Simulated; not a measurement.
# F_i (void) (0) in a 54-atom cell of BP (F-43m), part 2 of 2

Aim: the structure, spin and electronic states of F_i (void) in BP (F-43m) with charge 0. The model is a cell of 54 host atoms with 1 F put in.

Plane-wave PAW DFT, r2SCAN; relaxation and single points of a defect supercell.

So far: The structure; Relaxation, r2SCAN.

## (3) Single point

Level of this step: plane-wave PAW DFT, r2SCAN; single point of a neutral defect supercell on the structure relaxed with r2SCAN; PAW set soft_1.

This run also reports how far each state near the gap is spread, and the spin density at the nuclei.

q0_M1.point/input.yaml reads:

```yaml
crystal:
  checkpoint: "../q0_M1.relax.run"
  host: checkpoint
basis:
  ecutwfc: 500
  xc_grid: 2
hamiltonian:
  xc: r2scan
  pseudopotentials: { kind: paw, paw: { folder: soft_1 } }
kpoints:
  mp_grid: { grid: [2, 2, 2], shift: [0.5, 0.5, 0.5] }
magnetization:
  spin_polarized: true
  initial_magnetization: 1
  spin_locking: { lock_magnetization: hard }
scf:
  occupations: { method: fixed }
  max_iter: 60
output:
  forces: true
  eigenvalues: true
  charged_corrections:
    epsilon: 9.31
    static_epsilon: 9.42
    defect_position: [0.75, 0.083333, 0.75]
  eigenstates: { localisation: true }
  populations: true
  efg: {}
  band_densities: [{ bands: [v1, v1] }, { bands: [c1, c1] }]
  write_density: true
  write_potential: true
  volumetric_format: npy
checkpoint:
  read: "../q0_M1.relax.run"
  write: "../q0_M1.point.run"
  compress: false
  write_wavefunctions: false
  write_every: 100000
```

Started as:

```sh
$ dft run input.yaml --threads 4 --pin off --max-ram 7536MiB --backend cpu --events-out ev --progress --plain --runs-dir out
```

Numbers of over 12 decimals in the logs are rounded to 6 here.

What it wrote:

```text
[...]
crystal.checkpoint: the structure is that of <dir>, a `relax` run, at its step 6: its result, under r2scan at a charge of 0 e; 55 atoms read, 0 with a starting moment; crystal.structure_sha256 for this input is
[...]
Crystal: 55 atoms, lattice volume = 630.129 Å³
Basis set: ecut = 500 eV, 16049 PW (Γ), exchange–correlation on 144×144×144 points (8 copies of the dense FFT grid, shifted against one another)
Bands: 167, of which v1, the nominal top of the filled ones, is band 112 counted from 1 (111 counted from 0)
Symmetry: 1 space group operations
[...]
k-points: 4 of 8 (time reversal used)
[...]
Stability of the state it starts from, as read at its close in the collinear treatment: not read, because the mixer in use, unlike msr1, does not test its closes by its own steps (another_mixer); its run was given moments
Starting moments: Σ|m| = 1 μB on 55 of 55 sites; this step starts from the density that it was given
[...]
SCF iter   1: F=—  HF=-25553.529192 eV  |F-HF|=—  |Δ(HF+E_count)|=         —  Δρ=6.96e-7 (↑6.96e-7 ↓6.91e-7)  dr2=5.70e-9  dr2_τ=1.39e-10  dr2_m=7.00e-12  M=1.000 μB ∫|m|=1.079 μB  β_m=1.20  ethr=8.11e-12  ⟨swp⟩=3.0  Hψ=3154  notcnv=0
[...]
SCF iter   2: F=-25553.529192 eV  HF=-25553.529192 eV  |F-HF|=1.47e-9  |Δ(HF+E_count)|=   1.31e-9  Δρ=5.13e-7 (↑5.13e-7 ↓5.13e-7)  dr2=3.19e-9  dr2_τ=7.52e-11  dr2_m=1.06e-12  M=1.000 μB ∫|m|=1.079 μB  ethr=2.56e-12  ⟨swp⟩=7.0  Hψ=5422  notcnv=0
SCF 1 converged in 2 iterations: F = -25553.529192 eV  dr2 = 3.19e-9
[...]
this state was not tested for a lower state beside it, because the mixer in use, unlike msr1, does not test its closes by its own steps (another_mixer; see scf.mixing.algorithm and scf.lower_state_search)
SCF converged after 2 iterations
Magnetization: 1.0000 μB (112.0000 up, 111.0000 down)
Absolute magnetization: 1.0797 μB (∫|ρ↑−ρ↓|, with the PAW one-centre terms)
[...]
Per-site moments (μB) at R_I (Å): [(0.00694927, 0.799027), (0.00805457, 0.803870), (0.0056854, 0.801496), [... 52 left out ...]
Free energy (F): -25553.529192 eV
[...]
Internal energy: -25553.529192 eV  (E = F + TS)
E sigma→0 (E₀):  -25553.529192 eV
Fermi energy:    9.158702 (↑ 9.134750, ↓ 9.158702) eV
[...]
--- Forces (eV/Å), atoms counted from 1 ---
  atom   1  B      0.00029894    -0.00616795    -0.00647484
  atom   2  P     -0.00876702    -0.00002973    -0.00162684
  [... 2 atoms left out ...]
  atom   5  B      0.00069895    -0.00250758     0.00712936
  [... 16 atoms left out ...]
  atom  22  P     -0.01192048     0.00718067     0.00384274
  [... 1 atom left out ...]
  atom  24  P     -0.00918732    -0.00129854    -0.00060014
  [... 11 atoms left out ...]
  atom  36  P     -0.00956507     0.00151592     0.00172492
  atom  37  B      0.00652671    -0.00802662     0.00424258
  [... 3 atoms left out ...]
  atom  41  B      0.00233010    -0.00963102    -0.00605583
  [... 5 atoms left out ...]
  atom  47  B      0.01513962    -0.00889738     0.00677164
  [... 4 atoms left out ...]
  atom  52  P     -0.00660019     0.00217105     0.00254737
  [... 1 atom left out ...]
  atom  54  P     -0.00734688     0.01296282     0.00091130
  atom  55  F     -0.00859515    -0.00064655    -0.01433129
  max |Σ_I F_I| component: 9.32e-4 eV/Å
--- PAW observables at the nuclei: V_zz in 10²¹ V/m², potentials from the cell's mean, atoms counted from 1 ---
  [... 8 lines on atoms farther from the defect left out ...]
  atom   5  B  V_zz =    +0.567157   η = 0.3169   by run symmetry: allowed
            electrostatic potential = -325.509920 V   contact ρ = 485.244217 e/Å³   contact ρ_s (e/Å³): all electrons +0.052516, valence +0.079013
  [... 32 lines on atoms farther from the defect left out ...]
  atom  22  P  V_zz =    +1.032924   η = 0.6888   by run symmetry: allowed
[...]
atom  24  P  V_zz =    -1.137120   η = 0.4595   by run symmetry: allowed
[...]
atom  36  P  V_zz =    -0.986760   η = 0.6664   by run symmetry: allowed
[...]
atom  37  B  V_zz =    +0.259219   η = 0.6693   by run symmetry: allowed
[...]
atom  41  B  V_zz =    +0.073110   η = 0.7673   by run symmetry: allowed
[...]
atom  47  B  V_zz =    +0.464129   η = 0.2943   by run symmetry: allowed
[...]
atom  52  P  V_zz =    +1.056148   η = 0.8002   by run symmetry: allowed
[...]
atom  54  P  V_zz =    -1.248719   η = 0.2489   by run symmetry: allowed
[...]
atom  55  F  V_zz =    -4.570786   η = 0.5643   by run symmetry: allowed
[...]
--- Band table (eV; the first three rows and the last of 8) ---
[...]
[... further k-points left out ...]
--- Löwdin populations: 55 sites ---
  site symbol       q [e]    m [muB]
     0      B      3.6412     0.0096
     1      P      4.2825     0.0127
  [... 2 atoms left out ...]
     4      B      3.4961     0.0473
  [... 16 atoms left out ...]
    21      P      4.2944     0.0093
  [... 1 atom left out ...]
    23      P      4.2834     0.0314
  [... 11 atoms left out ...]
    35      P      4.2955     0.0066
    36      B      3.5257     0.0312
  [... 3 atoms left out ...]
    40      B      3.5702     0.0081
  [... 5 atoms left out ...]
    46      B      3.5095     0.0404
  [... 4 atoms left out ...]
    51      P      4.2933     0.0106
  [... 1 atom left out ...]
    53      P      4.2813     0.0363
    54      F      7.4513     0.1233
  spilling = 0.008425 (of n_electrons = 223.000000)
--- Band densities, each state counted as filled ---
  window                                       electrons  max residual (eV)  cut levels
  bands: [v1, v1]                    1.000000 + 1.000000             8.5e-6           0
  bands: [c1, c1]                    1.000000 + 1.000000             1.6e-5           0
```

The job ended after 59 s (4 threads of Arm Neoverse V1, shared host; peak memory 3 GiB).

States next to the filling edge at the first k-point, on the run's own zero (eigenstates.tsv). The participation number counts the atoms that a state is spread over, of 55; bands count from 0.

| spin | band | energy (eV) | occupation | participation | largest share on | share |
| --- | --- | --- | --- | --- | --- | --- |
| down | 105 | 8.117 | 1.00 | 50.4 | B11 | 0.03 |
| down | 106 | 8.141 | 1.00 | 49.2 | B1 | 0.04 |
| down | 107 | 8.418 | 1.00 | 48.5 | F55 | 0.04 |
| down | 108 | 8.627 | 1.00 | 16.8 | F55 | 0.17 |
| down | 109 | 8.729 | 1.00 | 18.4 | F55 | 0.16 |
| down | 110 | 9.159 | 1.00 | 53.8 | B5 | 0.03 |
| down | 111 | 9.218 | 0.00 | 52.3 | B5 | 0.03 |
| down | 112 | 11.157 | 0.00 | 54.2 | P42 | 0.02 |
| down | 113 | 11.162 | 0.00 | 54.3 | P42 | 0.02 |
| down | 114 | 11.222 | 0.00 | 51.6 | P8 | 0.03 |
| down | 115 | 11.481 | 0.00 | 51.5 | P46 | 0.03 |
| up | 106 | 8.075 | 1.00 | 48.5 | B1 | 0.04 |
| up | 107 | 8.391 | 1.00 | 49.0 | F55 | 0.04 |
| up | 108 | 8.475 | 1.00 | 19.5 | F55 | 0.15 |
| up | 109 | 8.552 | 1.00 | 19.1 | F55 | 0.15 |
| up | 110 | 9.111 | 1.00 | 53.8 | P36 | 0.02 |
| up | 111 | 9.135 | 1.00 | 53.8 | B5 | 0.03 |
| up | 112 | 11.137 | 0.00 | 54.3 | P42 | 0.02 |
| up | 113 | 11.140 | 0.00 | 54.2 | P42 | 0.02 |
| up | 114 | 11.205 | 0.00 | 51.6 | P8 | 0.03 |
| up | 115 | 11.463 | 0.00 | 51.7 | P46 | 0.03 |
| up | 116 | 11.466 | 0.00 | 51.7 | P30 | 0.03 |

Valence electrons by atom (Löwdin), nearest atoms first, with the excess over far atoms of the same element, which can also hold differences between inequivalent host sites (the log counts sites from 0):

| atom | distance from the centre (Å) | electrons | excess |
| --- | --- | --- | --- |
| F55 | 0.19 | 7.451 | - |
| B41 | 2.00 | 3.570 | -0.062 |
| B5 | 2.01 | 3.496 | -0.137 |
| B47 | 2.02 | 3.509 | -0.123 |
| B37 | 2.03 | 3.526 | -0.107 |
| P36 | 2.30 | 4.296 | 0.005 |
| P22 | 2.31 | 4.294 | 0.004 |
| P52 | 2.32 | 4.293 | 0.003 |

The largest moments in the atoms' spheres: F55 0.12, B5 0.03, B47 0.03, P16 0.02, P40 0.02, P28 0.02 μB.

Contact couplings A = (2/3) μ0 ge μB gN μN ρs / (2S h), for each element's most abundant magnetic isotope:

| atom | isotope | distance from the centre (Å) | contact spin density (e/Å³) | A (MHz) |
| --- | --- | --- | --- | --- |
| F55 | 19F | 0.19 | 0.181 | 113.1 |
| P40 | 31P | 2.36 | 0.141 | 37.9 |
| P16 | 31P | 3.96 | 0.114 | 30.6 |
| P54 | 31P | 2.35 | 0.106 | 28.6 |
| P24 | 31P | 2.34 | 0.0981 | 26.3 |
| P28 | 31P | 3.97 | 0.0733 | 19.7 |
| P32 | 31P | 3.96 | 0.0470 | 12.6 |
| B5 | 11B | 2.01 | 0.0525 | 11.2 |
| B47 | 11B | 2.02 | 0.0396 | 8.4 |
| B37 | 11B | 2.03 | 0.0308 | 6.5 |

Spin density in the ac plane at fractional y = 0.083, through the centre, with atoms of F within 0.45 Å of it.

Ten even steps from '_' (0.00 e/Å³) to '@' (0.23 e/Å³), each cell a mean:
```
______________________________________________________
______________________________________________________
______________________________________________________
______________________________________________________
______________________________________==++____________
______________________________________--@@@@..________
________________________________________..%%==________
__________________________________________....______..
____________________________________________________..
______________________________________________________
______________________________________________________
______________________________________________________
______________________________________________________
______________________________________________________
______________________________________________________
______________________________________________________
______________________________________________________
______________________________________________________
______________________________________________________
______________________________________________________
______________________________________________________
______________________________________________________
______________________________________________________
______________________________________________________
```
Columns run along a (9.6 Å), rows up along c (9.6 Å). Atoms in or near the plane, at fractional coordinates: F at (0.76, 0.75).

Electrostatic potential energy in the ac plane at fractional y = 0.083, through the centre, with atoms of F within 0.45 Å of it. With pseudopotentials it is smooth inside the atoms' cores, unlike the true potential.

Ten even steps from '_' (-5 eV) to '@' (12 eV), each cell a mean:
```
::**%%@@@@@@##--__::**%%@@@@@@##--__--##@@@@@@@@##--__
--**%%%%%%%%%%**==--**%%@@@@@@%%##++==**%%@@@@@@%%##==
####%%%%%%%%%%%%######%%%%%%%%%%%%%%####%%@@%%%%%%%%%%
@@@@@@@@%%%%%%%%@@@@@@@@@@%%%%%%@@@@%%==++%%@@%%%%@@@@
@@@@@@@@@@%%%%@@@@@@@@@@@@@@@@%%@@@@++____..##@@@@@@@@
@@@@@@@@@@@@%%%%@@@@@@@@@@@@@@%%%%@@##______..%%%%%%@@
%%@@@@@@@@%%##**##%%@@@@@@@@%%######%%++______**######
**%%@@@@@@%%**--::++%%@@@@@@%%**----**%%**----##**==--
--##%%@@@@@@##--__::**%%@@@@@@##--__--##%%@@@@%%##==__
--**%%@@@@%%%%**==--**%%%%%%%%%%**====**%%@@@@@@%%##==
####%%%%%%%%%%%%######%%%%%%%%%%%%######%%@@%%%%%%%%%%
@@@@@@@@%%%%%%%%@@@@@@@@@@%%%%%%@@@@@@@@@@@@%%%%%%@@@@
@@@@@@@@@@%%%%%%@@@@@@@@@@@@%%%%@@@@@@@@@@@@@@@@%%@@@@
@@@@@@@@@@@@%%%%@@@@@@@@@@@@@@%%%%@@@@@@@@@@@@@@%%%%@@
%%@@@@@@@@%%##**##%%@@@@@@@@%%##**##%%@@@@@@@@%%##**##
**%%@@@@@@%%**--::++%%@@@@@@%%**--::**%%@@@@@@%%**----
::**%%@@@@%%##--__::**%%@@@@%%##--__::**%%@@@@%%##--__
--**%%%%%%%%%%**==--**%%%%%%%%%%**==--**%%%%%%%%%%**==
####%%%%%%%%%%%%######%%%%%%%%%%%%######%%%%%%%%%%%%##
@@@@@@@@%%%%%%%%@@@@@@@@@@%%%%%%@@@@@@@@@@@@%%%%%%%%@@
@@@@@@@@@@%%%%@@@@@@@@@@@@@@@@%%@@@@@@@@@@@@@@%%%%@@@@
@@@@@@@@@@@@%%%%@@@@@@@@@@@@@@%%%%@@@@@@@@@@@@@@%%%%@@
%%@@@@@@@@%%##**##%%@@@@@@@@%%##**##%%@@@@@@@@%%##**##
**%%@@@@@@%%**----**%%@@@@@@%%**----**%%@@@@@@%%**--::
```
Columns run along a (9.6 Å; values clipped at the 3rd and 97th percentile), rows up along c (9.6 Å). Atoms in or near the plane, at fractional coordinates: F at (0.76, 0.75).

Valence density in the ac plane at fractional y = 0.083, through the centre, with atoms of F within 0.45 Å of it. It is the smooth field of the valence electrons, not physical close to the nuclei.

Values in units of 1e0 e/Å³, 13 rows by 16 columns, each cell a mean:
```
0.6 0.2 0.1 0.2 0.5 0.7 0.3 0.1 0.2 0.4 0.6 0.4 0.1 0.1 0.3 0.6
0.3 0.2 0.1 0.1 0.2 0.3 0.2 0.2 0.1 0.2 0.3 0.5 0.3 0.1 0.1 0.2
0.1 0.1 0.1 0.2 0.1 0.1 0.1 0.1 0.1 0.1 0.3 3.5 5.5 0.8 0.1 0.1
0.2 0.1 0.1 0.2 0.4 0.2 0.1 0.1 0.2 0.3 0.3 1.6 7.0 2.4 0.3 0.3
0.5 0.2 0.1 0.2 0.6 0.6 0.3 0.1 0.2 0.5 0.7 0.4 0.4 0.4 0.3 0.6
0.4 0.3 0.1 0.2 0.3 0.4 0.3 0.2 0.1 0.2 0.4 0.3 0.2 0.1 0.2 0.3
0.1 0.1 0.1 0.1 0.1 0.1 0.1 0.1 0.1 0.1 0.1 0.1 0.1 0.1 0.1 0.1
0.1 0.0 0.1 0.2 0.3 0.1 0.1 0.1 0.2 0.3 0.2 0.1 0.0 0.1 0.2 0.2
0.4 0.1 0.1 0.3 0.6 0.5 0.2 0.1 0.2 0.5 0.6 0.3 0.1 0.1 0.4 0.7
0.5 0.3 0.1 0.2 0.4 0.6 0.3 0.2 0.2 0.3 0.6 0.4 0.2 0.1 0.2 0.5
0.2 0.1 0.1 0.1 0.2 0.2 0.2 0.1 0.1 0.1 0.2 0.2 0.1 0.1 0.1 0.2
0.1 0.1 0.1 0.2 0.2 0.1 0.1 0.1 0.2 0.2 0.1 0.1 0.1 0.1 0.2 0.2
0.3 0.1 0.1 0.3 0.5 0.4 0.1 0.1 0.2 0.5 0.5 0.2 0.1 0.1 0.4 0.5
```
Columns run along a (9.6 Å), rows up along c (9.6 Å). Atoms in or near the plane, at fractional coordinates: F at (0.76, 0.75).

From the caveats of place-levels on the r2SCAN run of this state at a 2×2×2 shifted mesh, each cut to its opening words:

- charge 0 (1 μB): a band-filling correction moves a carrier to the host's band edge, which changes its energy by -0.026 eV
- charge 0 (1 μB): filled levels lie above empty ones at the fixed electron count
- charge 0 (1 μB): flagged: stability check not made

## (4) Summary of results

```json
{"charge": "0", "total moment": "1.00 μB, locked in the input", "energy gained in the first finished relaxation of this state as set up": "2.16 eV, from the start as set up", "largest displacement from the places given at the start": "0.18 Å", "neighbours of F55": "B 1.93, B 1.97, B 2.01, B 2.19, P 2.23, P 2.26, P 2.27 Å", "states at the filling edge": "highest filled above lowest empty", "largest moment in an atom's sphere": "0.12 μB on F55"}
```

**Reading.** At charge 0 the cell relaxes by 2.16 eV from its start (a figure that depends in part on that start) in its first finished relaxation; after the last one (r2SCAN) atoms stand up to 0.18 Å from the places given at the start. place-levels (r2SCAN) holds charge 0 at 1 μB, and puts (0/−1) at -0.10 eV (with band filling) above the valence top, with a gap of 1.41 eV. The energy fell by 2.157 eV from the randomly displaced start; against the sites as typed, F55 ends farthest off, by 0.18 Å, once the mean shift is taken out. Under r2SCAN at a 2×2×2 shifted mesh, the highest filled level lies above the lowest empty one, over k-points or spin channels, which fixed occupations don't describe. Under r2SCAN at a 2×2×2 shifted mesh, the place-levels run that reads this state adds a band-filling term of -0.03 eV, which it does where it finds carriers beyond a band edge of the host. Under r2SCAN the spin or a carrier reads as spread out; as far as it is, those hyperfine couplings shrink as the cell grows and aren't those of a centre alone. What this leaves open: r2SCAN makes the gap too small and tends to spread out bound carriers.

[Logs are printed without paths, hosts, clocks, repeated set-up lines and the standing remarks that a program may print on its own settings, such as how far it seeks lower states.]

[Hosts, paths, dates, database ids (printed as entryN), source tags and the programs' standing remarks are cut or masked in the printed files.]

[A defect's name tells the site on which it was built; relaxed atoms can leave that site.]

[For some hosts the program warned that the k-mesh of the response run may be too coarse for force constants and the static dielectric constant; such warnings are not shown here.]
